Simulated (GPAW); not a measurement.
**A GW chain in GPAW: CaCd2P2 (P-3m1)**

Aim: the G0W0 gap of CaCd2P2 (P-3m1) on LDA, step by step.

Main program and level: GPAW 26.7.0; LDA and many-body steps on it, plane waves.

This is a report of a sequence of runs, with most program output left out.

### Step 1. The structure

Symmetry: P-3m1, No. 164, trigonal system. Conventional cell: a = 4.277 Å, b = 4.277 Å, c = 7.031 Å, α = 90.00°, β = 90.00°, γ = 120.00°. Ca has 6 P at 2.99 Å nearest. Cd has 4 P at 2.62 to 2.79 Å nearest. P has 4 Cd at 2.62 to 2.79 Å and 3 Ca at 2.99 Å nearest. Farther neighbours are not listed.

Coordinates:

```
Ca Cd P
1.0
     4.27700    0.00000    0.00000
    -2.13850    3.70399    0.00000
     0.00000    0.00000    7.03100
Ca Cd P
1 2 2
Cartesian
  0.0000 0.0000 0.0000
  0.0000 2.4693 4.4780
  2.1385 1.2347 2.5530
  0.0000 2.4693 1.6910
  2.1385 1.2347 5.3400
```

The cell and positions come from the Crystallography Open Database and are kept as given unless a step says otherwise.

### Step 2. Ground state

This step: GPAW 26.7.0; DFT, LDA, plane waves, PAW.

The ground-state density comes first.

File run.py:

```python
import json
import numpy as np
from gpaw.mpi import world
from ase import Atoms
from gpaw import GPAW, PW, FermiDirac

atoms = Atoms(['Ca', 'Cd', 'Cd', 'P', 'P'],
    cell=[[4.2770000000, 0.0000000000, 0.0000000000],
      [-2.1385000000, 3.7039906520, 0.0000000000],
      [0.0000000000, 0.0000000000, 7.0310000000]],
    scaled_positions=[[0.0000000000, 0.0000000000, 0.0000000000],
      [0.3333333333, 0.6666666667, 0.6369000000],
      [0.6666666667, 0.3333333333, 0.3631000000],
      [0.3333333333, 0.6666666667, 0.2405000000],
      [0.6666666667, 0.3333333333, 0.7595000000]],
    pbc=(True, True, True))
calc = GPAW(mode=PW(450),
    xc='LDA',
    kpts={'size': (6, 6, 4), 'gamma': True},
    occupations=FermiDirac(0.001),
    nbands=-8,
    convergence={'density': 1e-6, 'bands': -3},
    maxiter=100,
    txt='gs.txt')
atoms.calc = calc
res = {'energy': atoms.get_potential_energy()}
kpts = calc.get_ibz_k_points()
res['kpts'] = kpts
res['eigenvalues'] = [calc.get_eigenvalues(kpt=k) for k in range(len(kpts))]
res['n_electrons'] = calc.get_number_of_electrons()
calc.write('gs.gpw')

if world.rank == 0:
    with open('result.json', 'w') as f:
        json.dump(res, f, default=lambda x: x.tolist())
```

Launch:

```console
> mpirun -n 4 gpaw python run.py
```

Wall time 34 s (4 MPI ranks of Arm Neoverse V1, shared host); peak memory 0.73 GiB; 2.3 min of CPU time.

This step gave:

- total energy: -20.69 eV
- gap: 0.6782 eV
- k of the valence top: 0, 0, 0
- k of the conduction bottom: 0, 0, 0
- least direct gap: 0.6782 eV

The gap is direct, at Γ.

### Step 3. Empty states on the mesh, 3×3×2 mesh, 384 bands

The sums over transitions need many empty states on a uniform mesh; this step solves for them.

File run.py:

```python
import json
import numpy as np
from gpaw.mpi import world
from gpaw import GPAW

calc = GPAW('gs.gpw').fixed_density(kpts={'size': (3, 3, 2), 'gamma': True},
    parallel={'domain': 1, 'band': 1},
    txt='nscf.txt')
calc.diagonalize_full_hamiltonian(nbands=384)
calc.write('full.gpw', mode='all')
res = {}
kpts = calc.get_ibz_k_points()
res['kpts'] = kpts
res['eigenvalues'] = [calc.get_eigenvalues(kpt=k) for k in range(len(kpts))]
res['n_electrons'] = calc.get_number_of_electrons()

if world.rank == 0:
    with open('result.json', 'w') as f:
        json.dump(res, f, default=lambda x: x.tolist())
```

Launch:

```console
> mpirun -n 4 gpaw python run.py
```

Wall time 46 s (4 MPI ranks); peak memory 2.2 GiB.

Numbers from this step:

```yaml
gap: 0.6782 eV
k_of_the_valence_top: 0, 0, 0
k_of_the_conduction_bottom: 0, 0, 0
least_direct_gap: 0.6782 eV
k_points_computed: 6
lowest_point_of_the_top_converged_band_above_the_valence_top: 115.3140 eV
```

On this mesh the gap is 0.678 eV.

### Step 4. Screening and self-energy, 3×3×2 mesh, 174 bands, screening to 78 eV

G0W0 replaces the xc potential by the self-energy, built once from these orbitals. Only a window of levels is corrected, while the sums run over the empty bands that the input names.

This step: G0W0 on LDA, plane waves, PAW.

File run.py:

```python
import json
import numpy as np
from gpaw.mpi import world
from gpaw.response.g0w0 import G0W0

gw = G0W0('full.gpw',
    filename='gw',
    kpts=[0],
    bands=(20, 24),
    ecut=78,
    nbands=174,
    integrate_gamma='WS',
    ppa=True)
gw.calculate()
res = {mode: {k: v for k, v in r.items() if k != 'sigma_eskwn'}
       for mode, r in gw.all_results.items()}

if world.rank == 0:
    with open('result.json', 'w') as f:
        json.dump(res, f, default=lambda x: x.tolist())
```

Launch:

```console
> mpirun -n 4 gpaw python run.py
```

Wall time 28 s (4 MPI ranks); peak memory 1.5 GiB.

Numbers from this step:

- G0W0 gap on the points computed: 1.281 eV
- least direct G0W0 gap on the computed points: 1.281 eV
- Z at the valence top: 0.7776
- Z at the conduction bottom: 0.7911
- starting gap on the mesh: 0.6782 eV
- k of the valence top: 0, 0, 0
- k of the conduction bottom: 0, 0, 0

The gap on the mesh goes from 0.68 eV to 1.28 eV, a correction of +0.60 eV.

Limits: finite bands, cutoff and mesh; no spin-orbit coupling; coarse k mesh. v1 is the top filled band, c1 the lowest empty one. The levels before and after the correction (eV, zero at the valence-band top of each column):

|  | conduction bottom | valence top |
| --- | --- | --- |
| Kohn-Sham | 0.68 | 0.00 |
| G0W0 | 1.28 | 0.00 |

|  | level | energy (eV) |
| --- | --- | --- |
| Kohn-Sham | Γ v2-v1 | 0.000 |
| Kohn-Sham | Γ c1 | 0.678 |
| Kohn-Sham | Γ c2 | 0.977 |
| G0W0 | Γ v2-v1 | 0.000 |
| G0W0 | Γ c1 | 1.281 |
| G0W0 | Γ c2 | 1.690 |

### Step 5. Where the time went

Times are wall times on 4 MPI ranks of Arm Neoverse V1, shared host, good to a factor of about two.

| step | time | share | memory (GiB) |
| --- | --- | --- | --- |
| ground state | 34 s | 32 % | 0.73 |
| empty states on the mesh | 46 s | 42 % | 2.2 |
| screening and self-energy | 28 s | 26 % | 1.5 |

### Step 6. Summary of results

```yaml
lda_gap: 0.68 eV, direct
g0w0_gap_on_the_mesh: 1.28 eV
gw_settings: 3×3×2 mesh, 174 bands, screening to 78 eV, Godby-Needs plasmon pole
known_limits: not at the basis limit; no spin-orbit coupling; coarse k mesh
```

In words: G0W0 moves the gap on the mesh from 0.68 eV to 1.28 eV (+0.60 eV), with Z of 0.78 and 0.79 at the edges. Only 1 of the mesh's irreducible points was corrected, so a valley elsewhere could overtake. Bands and cutoff are finite, so the gap is not at the basis limit. The miss can reach some tenths of an eV and take either sign; the mesh is an error of its own. These stock PAW sets were not made for GW. In the G0W0 run levels were corrected at 1 k point alone, so a gap called «on the mesh» is the least over those, and an edge elsewhere would be missed. The 3×3×2 mesh is coarse for this cell, which bears on the long-range parts of exchange and screening. The many-body steps are scalar-relativistic: spin-orbit coupling is not in them.

[Paths, hosts, dates, memory and timing lines, banners, echoed tables and standing remarks are left out of the program output.]

[Logs are printed without paths, hosts, clocks, repeated set-up lines and the standing remarks that a program may print on its own settings, such as how far it seeks lower states.]

[Runs of the session that timed out or met a known fault of the program may be left out.]

[Hosts, paths, dates, database ids (printed as entryN), source tags and the programs' standing remarks are cut or masked in the printed files.]
